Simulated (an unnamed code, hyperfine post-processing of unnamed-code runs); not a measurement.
# LiMnPO4: working out a paramagnetic 7Li shift

A spin-polarised calculation (DFT, r2SCAN, plane-wave PAW, default files (PAW set soft_2), collinear spin, scalar-relativistic; the unnamed code) with all Mn moments parallel (S = 2.5 each) puts a spin density ρ↑ − ρ↓ of -0.004052 e/Å³, counted along the moments, at one Li nucleus (6 Mn through links of 98 to 106° (6)). Take g = 2, spin-only moments and Θ = 0 K (a pure Curie law); γ/2π of 7Li is 16.5483 MHz/T.

**Task.** Find the contact field, the hyperfine constant and the contact shift at 320 K and 250 K, supposing that the crystal is a paramagnet with these local moments at both.

1. A spin density ρ_s carries a moment density μB ρ_s, and the contact field is B_c = (2μ₀/3) μB ρ_s. For 1 e/Å³ that is 7.769 T, so B_c = -0.03148 T.

2. With H = A S·I summed over the ions, A = γB_c/(2πS) = 16.5483 × −0.03148 / 2.5 = -0.208 MHz.

3. In a field B0 the paramagnet reaches only a fraction of saturation, M/M_sat = g μB (S + 1) B0 / [3 k_B (T − Θ)]. At 320 K this is 4.8979e-03 per tesla, or 3.45 % at 7.05 T.

4. The shift is that fraction of B_c over B0, so B0 drops out: δ = -0.03148 × 4.8979e-03 × 10⁶ = -154 ppm at 320 K.

5. At 250 K it scales by (320 − Θ)/(250 − Θ) = 1.280, to -197 ppm.

6. The sign says that the spin at the nucleus is opposite to the Mn moments, as where spin polarisation outweighs delocalisation. Over this level and the 2 others of the session's ladder with the same moment and an open gap (any hybrids aside), the field runs from -0.0315 to -0.00923 T. Spin flips in this cell gave a rough Θ of -133 K, not relied on, which would scale the first shift by 0.71. Orbital and pseudocontact parts are not included.

Run time: 58 s on 8 threads of Arm Neoverse V2, shared host (unnamed code, SCF and fields at the nuclei, r2SCAN, spin-polarised, LiMnPO4, 28 atoms, k-mesh 4×4×3, cutoff 500 eV).

[Hosts, paths, dates, database ids (printed as entryN), source tags and the programs' standing remarks are cut or masked in the printed files.]
